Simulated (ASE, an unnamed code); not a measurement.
**Structural relaxation of rock-salt MnS, displaced supercell (64 atoms)**

Wanted: the relaxed structure of rock-salt MnS, displaced supercell (64 atoms) and its electronic structure.

Program: the unnamed code. Level of theory: Kohn-Sham DFT, RPBE, PAW (set soft_2), plane waves. Results are calculated unless marked as measured.

The database entry behind the starting cell differs from later determinations by our own check (an axis about 0.2 % short against later determinations), so it need not match the best structure at ambient conditions.

## Step 1: The starting structure

The cell holds 64 atoms: 32 Mn and 32 S. Cell: a = 10.314 Å, b = 10.314 Å, c = 10.418 Å, α = 90.0°, β = 90.0°, γ = 90.0°. It derives from MnS (rock-salt), repeated 2×2×2. Rock-salt MnS (a = 5.209 Å), 2 x 2 x 2 conventional cells, biaxial (x, y) strain -1 %; every coordinate displaced by a Gaussian of 0.03 Å.

Before any run, some limits are plain. Without a Hubbard term or exact exchange, open shells on Mn are likely too delocalised. Sampling is at Γ alone, for a cell whose shortest periodic width is 10 Å.

## Step 2: Single point at the start

The forces at the start show how far the geometry lies from a minimum of this functional.

input.yaml

```yaml
crystal:
  lattice:
    - [10.31382, 0.0, 0.0]
    - [0.0, 10.31382, 0.0]
    - [0.0, 0.0, 10.418]
  atoms:
    - { symbol: Mn, position: [0.00077, 0.99461, 0.00536], spin: -4.5 }
    - { symbol: S, position: [0.24968, 0.00621, 0.00059] }
    - { symbol: Mn, position: [0.99927, 0.24787, 0.24722], spin: 4.5 }
    - { symbol: S, position: [0.24772, 0.24884, 0.25022] }
    [... 54 atom lines left out ...]
    - { symbol: Mn, position: [0.50095, 0.75278, 0.75274], spin: 4.5 }
    - { symbol: S, position: [0.74863, 0.75007, 0.75509] }
    - { symbol: Mn, position: [0.745, 0.50231, 0.74762], spin: -4.5 }
    - { symbol: S, position: [0.50175, 0.50019, 0.75293] }
    - { symbol: Mn, position: [0.74372, 0.74796, 0.50246], spin: -4.5 }
    - { symbol: S, position: [0.49967, 0.75087, 0.50304] }
magnetization:
  spin_polarized: true
kpoints:
  mp_grid: { grid: [1, 1, 1] }
hamiltonian:
  xc: rpbe
scf:
  occupations: { method: gaussian, width: 0.025 }
  lower_state_search: "off"
output:
  forces: true
  stress: true
  populations: intrinsic
  dos:
    method: { smearing: { sigma: 0.1 } }
    de: 0.1
    projected: { site_lists: { Mn: [Mn], S: [S] } }
  eigenvalues: true
```

On the command line:

```console
$ dft run input.yaml --threads 4 --pin off --max-ram 8192MiB --backend cpu --events-out ev --progress --plain --runs-dir out
```

Run time: 71 s. Hardware: 4 threads of Arm Neoverse V2, shared host; peak memory 2.9 GiB; 4.7 min of CPU time.

Numbers from this run:

| Property | Result |
| --- | --- |
| free energy | -153928.3341 eV |
| free energy per atom | -2405.1302 eV/atom |
| SCF cycles | 21 |
| pressure | -0.1968 GPa |
| r.m.s. force component | 0.1744 eV/Å |
| longest force | 0.5539 eV/Å |
| Fermi energy | 10.9 eV |
| levels partly filled by over 2 per cent | 3 |
| total moment | -9.628 μB |
| absolute moment | 141.7 μB |

The r.m.s. force component of 0.17 eV/Å and the pressure of -0.20 GPa set the starting point.

Length of the force by element:

| element | coordination | atoms | mean length of the force (eV/Å) | spread | least | most |
| --- | --- | --- | --- | --- | --- | --- |
| Mn | all | 32 | 0.253 | 0.0998 | 0.0701 | 0.453 |
| S | all | 32 | 0.307 | 0.119 | 0.0597 | 0.554 |

## Step 3: Relaxation

With the cell held, the atoms are moved downhill towards a nearby minimum.

input.yaml, the sections that differ from step 2:

```yaml
output:
  forces: true
relax:
  f_tol: 0.03
  max_steps: 200
# crystal, magnetization, kpoints, hamiltonian, scf: as in step 2
```

Wall time 4 min (4 threads); peak memory 2.9 GiB.

Relaxation path:

| step | energy less that of the first step (eV) | largest force component (eV/Å) |
| --- | --- | --- |
| 1 | 0.0000 | 0.4818 |
| 2 | -0.4290 | 0.2588 |
| 3 | -0.4743 | 0.2845 |
| 4 | -0.5885 | 0.0585 |
| 5 | -0.5955 | 0.0338 |
| 6 | -0.5912 | 0.0754 |
| 7 | -0.6008 | 0.0127 |

Relaxation step 6 was tried and not accepted.

The atoms that moved most (Å):

| atom | dx | dy | dz | length |
| --- | --- | --- | --- | --- |
| Mn47 | -0.052 | 0.057 | 0.169 | 0.185 |
| Mn63 | 0.130 | 0.118 | -0.026 | 0.177 |
| Mn29 | -0.014 | -0.166 | -0.001 | 0.167 |
| Mn9 | 0.134 | 0.051 | 0.034 | 0.148 |
| Mn13 | 0.018 | -0.105 | -0.065 | 0.125 |
| Mn39 | -0.049 | -0.023 | 0.111 | 0.123 |
| S30 | -0.097 | -0.057 | 0.048 | 0.122 |
| S42 | 0.037 | 0.105 | 0.030 | 0.115 |

The relaxation changed the energy by -9.39 meV/atom, and atoms moved by 0.082 Å r.m.s., 0.18 Å at most.

## Step 4: Distances and neighbours after relaxation

Bonds before and after, by the cutoffs listed below:

| pair | bonds before | bonds after | mean before (Å) | mean after (Å) | spread before (Å) | spread after (Å) |
| --- | --- | --- | --- | --- | --- | --- |
| Mn-S | 192 | 192 | 2.588 | 2.588 | 0.046 | 0.033 |

Density 4.17 g/cm³, 17.32 Å³ an atom.

Pair distribution functions g(r), in bins of 0.2 Å:

| r (Å) | total | Mn-Mn | Mn-S | S-S |
| --- | --- | --- | --- | --- |
| 2.50 | 4.09 | 0.00 | 8.20 | 0.00 |
| 2.70 | 2.09 | 0.00 | 4.17 | 0.00 |
| 2.90 | 0.00 | 0.00 | 0.00 | 0.00 |
| 3.10 | 0.00 | 0.00 | 0.00 | 0.00 |
| 3.30 | 0.00 | 0.00 | 0.00 | 0.00 |
| 3.50 | 0.57 | 1.70 | 0.00 | 0.60 |
| 3.70 | 5.60 | 10.66 | 0.00 | 11.75 |
| 3.90 | 0.00 | 0.00 | 0.00 | 0.00 |
| 4.10 | 0.00 | 0.00 | 0.00 | 0.00 |
| 4.30 | 0.23 | 0.00 | 0.45 | 0.00 |
| 4.50 | 2.50 | 0.00 | 4.99 | 0.00 |
| 4.70 | 0.02 | 0.00 | 0.04 | 0.00 |
| 4.90 | 0.00 | 0.00 | 0.00 | 0.00 |
| 5.10 | 1.18 | 2.49 | 0.00 | 2.23 |
| 5.30 | 0.36 | 0.60 | 0.00 | 0.85 |
| 5.50 | 0.00 | 0.00 | 0.00 | 0.00 |
| 5.70 | 3.05 | 0.00 | 6.07 | 0.00 |
| 5.90 | 1.90 | 0.00 | 3.79 | 0.00 |
| 6.10 | 0.07 | 0.27 | 0.00 | 0.02 |
| 6.30 | 3.55 | 6.49 | 0.00 | 7.72 |
| 6.50 | 0.49 | 1.48 | 0.00 | 0.50 |
| 6.70 | 0.00 | 0.00 | 0.00 | 0.00 |
| 6.90 | 0.00 | 0.00 | 0.00 | 0.00 |
| 7.10 | 0.03 | 0.10 | 0.00 | 0.00 |
| 7.30 | 1.44 | 2.74 | 0.00 | 3.03 |
| 7.50 | 0.09 | 0.25 | 0.03 | 0.06 |
| 7.70 | 2.65 | 0.00 | 5.29 | 0.00 |
| 7.90 | 0.78 | 0.01 | 1.54 | 0.00 |

Bonds by pair of elements; cutoffs follow the first minimum of g(r), held within bounds set by covalent radii, and pairs that aren't listed don't count as bonded:

| pair A-B | cutoff (Å) | bonds | mean length (Å) | spread (Å) | shortest (Å) | B about A | A about B |
| --- | --- | --- | --- | --- | --- | --- | --- |
| Mn-S | 3.02 | 192 | 2.59 | 0.033 | 2.50 | 6 | 6 |

How many atoms have how many bonded neighbours:

| element | mean | 6 |
| --- | --- | --- |
| Mn | 6 | 32 |
| S | 6 | 32 |

Bond angles, per cent of each kind in bins of 5°:

| angle (°) | S-Mn-S | Mn-S-Mn |
| --- | --- | --- |
| 85–90 | 40.0 | 40.8 |
| 90–95 | 40.0 | 39.2 |
| 95–100 | 0.0 | 0.0 |
| 100–105 | 0.0 | 0.0 |
| 105–110 | 0.0 | 0.0 |
| 110–115 | 0.0 | 0.0 |
| 115–120 | 0.0 | 0.0 |
| 120–125 | 0.0 | 0.0 |
| 125–130 | 0.0 | 0.0 |
| 130–135 | 0.0 | 0.0 |
| 135–140 | 0.0 | 0.0 |
| 140–145 | 0.0 | 0.0 |
| 145–150 | 0.0 | 0.0 |
| 150–155 | 0.0 | 0.0 |
| 155–160 | 0.0 | 0.0 |
| 160–165 | 0.0 | 0.0 |
| 165–170 | 0.0 | 0.0 |
| 170–175 | 1.5 | 0.4 |
| 175–180 | 18.5 | 19.6 |

Bond angles (no mean is given where the spread exceeds 20°):

| angle | count | mean (°) | spread (°) |
| --- | --- | --- | --- |
| S-Mn-S | 480 | - | - |
| Mn-S-Mn | 480 | - | - |

By these cutoffs all Mn atoms have 6 and all S atoms have 6 bonded neighbours.

## Step 5: Single point at the relaxed geometry

One more single point at the end of the walk gives the fuller output and checks the residual forces.

input.yaml

```yaml
crystal:
  lattice:
    - [10.31382, 0.0, 0.0]
    - [0.0, 10.31382, 0.0]
    - [0.0, 0.0, 10.418]
  atoms:
    - { symbol: Mn, position: [0.99442, 0.99892, 0.00247], spin: -4.5 }
    - { symbol: S, position: [0.24814, 0.99808, 0.00095] }
    - { symbol: Mn, position: [0.99936, 0.2497, 0.2479], spin: 4.5 }
    - { symbol: S, position: [0.24949, 0.2453, 0.25112] }
    [... 54 atom lines left out ...]
    - { symbol: Mn, position: [0.50221, 0.74232, 0.74942], spin: 4.5 }
    - { symbol: S, position: [0.7503, 0.74792, 0.74833] }
    - { symbol: Mn, position: [0.74963, 0.50262, 0.7487], spin: -4.5 }
    - { symbol: S, position: [0.50218, 0.49713, 0.75007] }
    - { symbol: Mn, position: [0.75632, 0.75941, 0.49998], spin: -4.5 }
    - { symbol: S, position: [0.49937, 0.75514, 0.49997] }
magnetization:
  spin_polarized: true
kpoints:
  mp_grid: { grid: [1, 1, 1] }
hamiltonian:
  xc: rpbe
scf:
  occupations: { method: gaussian, width: 0.025 }
  lower_state_search: "off"
output:
  forces: true
  stress: true
  populations: true
  dos:
    method: { smearing: { sigma: 0.1 } }
    de: 0.1
    projected: { site_lists: { Mn: [Mn], S: [S] } }
  eigenvalues: true
  write_density: true
  write_potential: true
  volumetric_format: npy
  elf: true
```

Elapsed: 71 s, on 4 threads; peak memory 3 GiB; 4.6 min of CPU time.

Read from the output:

```
free energy                             : -153928.9349 eV
free energy per atom                    : -2405.1396 eV/atom
SCF cycles                              : 19
pressure                                : -0.4603 GPa
r.m.s. force component                  : 0.00376 eV/Å
longest force                           : 0.01419 eV/Å
Fermi energy                            : 10.89 eV
levels partly filled by over 2 per cent : 2
total moment                            : -9.971 μB
absolute moment                         : 141.7 μB
spilling of the projection              : 0.006051
```

Löwdin charges by element (they lack the spilled electrons, 0.064 e an atom on average):

| element | coordination | atoms | mean charge (e) | spread | least | most |
| --- | --- | --- | --- | --- | --- | --- |
| Mn | all | 32 | 0.967 | 0.0291 | 0.920 | 1.05 |
| S | all | 32 | -0.840 | 0.016 | -0.869 | -0.811 |

Magnetic moments by element:

| element | coordination | atoms | mean moment (μB) | spread | least | most |
| --- | --- | --- | --- | --- | --- | --- |
| Mn | all | 32 | -0.278 | 4.05 | -4.26 | 4.14 |
| S | all | 32 | -0.0094 | 0.0212 | -0.0442 | 0.0389 |

Density of states as counts of states in windows of 1 eV (from the Fermi level), total and the larger projections:

| from (eV) | to (eV) | total up | total down | Mn d | S p | Mn s | S s |
| --- | --- | --- | --- | --- | --- | --- | --- |
| -18 | -15 | 0.0 | 0.0 | 0.0 | 0.0 | 0.0 | 0.0 |
| -15 | -14 | 4.8 | 5.2 | 0.1 | 0.1 | 2.8 | 6.9 |
| -14 | -13 | 26.8 | 26.5 | 1.9 | 0.4 | 3.4 | 47.3 |
| -13 | -12 | 0.4 | 0.3 | 0.1 | 0.0 | 0.0 | 0.6 |
| -12 | -8 | 0.0 | 0.0 | 0.0 | 0.0 | 0.0 | 0.0 |
| -8 | -7 | 2.1 | 2.7 | 0.5 | 3.2 | 1.1 | 0.0 |
| -7 | -6 | 10.4 | 12.1 | 3.3 | 15.4 | 3.1 | 0.5 |
| -6 | -5 | 27.3 | 26.5 | 12.8 | 37.0 | 2.4 | 0.7 |
| -5 | -4 | 31.1 | 30.5 | 23.7 | 35.6 | 1.4 | 0.3 |
| -4 | -3 | 34.7 | 39.0 | 42.9 | 29.4 | 0.2 | 0.2 |
| -3 | -2 | 43.0 | 47.3 | 64.2 | 22.9 | 1.5 | 0.9 |
| -2 | -1 | 15.9 | 14.0 | 17.0 | 10.6 | 1.0 | 0.9 |
| -1 | 0 | 6.7 | 8.8 | 9.1 | 5.2 | 0.5 | 0.3 |
| 0 | 1 | 27.7 | 24.2 | 44.1 | 2.6 | 2.4 | 0.6 |
| 1 | 2 | 44.3 | 40.4 | 71.3 | 4.5 | 5.5 | 1.3 |
| 2 | 3 | 18.4 | 16.9 | 19.7 | 7.6 | 2.0 | 1.1 |
| 3 | 4 | 2.6 | 2.3 | 0.5 | 0.3 | 0.3 | 0.1 |
| 4 | 5 | 19.1 | 19.6 | 2.2 | 3.2 | 6.4 | 0.7 |

The stored curve holds about 416 of the 672 electrons; the rest, give or take the few that broadening carries across the Fermi level, lie in deeper levels below its range.

The levels nearest the highest filled one (over half full), pooled over k-points and spins:

| level less the highest filled one (eV) | occupation |
| --- | --- |
| -0.381 | 1 |
| -0.357 | 1 |
| -0.338 | 1 |
| -0.247 | 1 |
| -0.0307 | 1 |
| 0 | 0.945 |
| 0.059 | 0.041 |
| 0.0666 | 0.015 |
| 0.174 | 0 |
| 0.241 | 0 |
| 0.241 | 0 |
| 0.331 | 0 |

Mean Löwdin charges: Mn +0.97, S -0.84 e (they miss 0.61 % of the electrons, so they add up to more than the cell's charge). The cell holds a total moment of -9.97 μB, from site moments of up to 4.3 μB that point both ways; no search proves this magnetic order the lowest. Within 0.4 eV of the Fermi level the largest share is Mn d (74 % of the projected weight).

## Step 6: Results

```yaml
energy_change_in_the_relaxation: -9.387 meV/atom
r_m_s_displacement: 0.082 Å
largest_displacement: 0.185 Å
free_energy_per_atom: -2405.1396 eV/atom
density: 4.171 g/cm³
pressure: -0.4603 GPa
r_m_s_force_component: 0.00376 eV/Å
wall_time_of_the_3_dft_runs: 6.4 min
```

What this shows: Relaxation lowers the energy by 9.39 meV/atom and moves atoms by 0.082 Å r.m.s.; the r.m.s. force component goes from 0.17 to 0.0038 eV/Å, the pressure goes from -0.20 to -0.46 GPa. By the final cutoffs no bond was broken or made. First to last step the energy falls by 0.601 eV; the largest move, 0.19 Å, is that of Mn47. The Mn-S bonds go from 2.588 Å (spread 0.046) to 2.588 Å (spread 0.033). By these cutoffs all Mn atoms have 6 and all S atoms have 6 bonded neighbours. 2 levels are partly filled, by over 2 % (at Γ alone): at this level the cell shows no clear gap. The cell holds a total moment of -9.97 μB, from site moments of up to 4.3 μB that point both ways; no search proves this magnetic order the lowest.

**Limits.** In the spin-polarised runs the search for a state of lower energy was switched off. The run was spin polarised, started with 15 moments up and 17 down in a pattern of our own, ending at -10.0 μB in the cell; that starting order needn't be the real material's, and it bears on forces, charges and levels.

[Logs are printed without paths, hosts, clocks, repeated set-up lines and the standing remarks that a program may print on its own settings, such as how far it seeks lower states.]

[Hosts, paths, dates, database ids (printed as entryN), source tags and the programs' standing remarks are cut or masked in the printed files.]
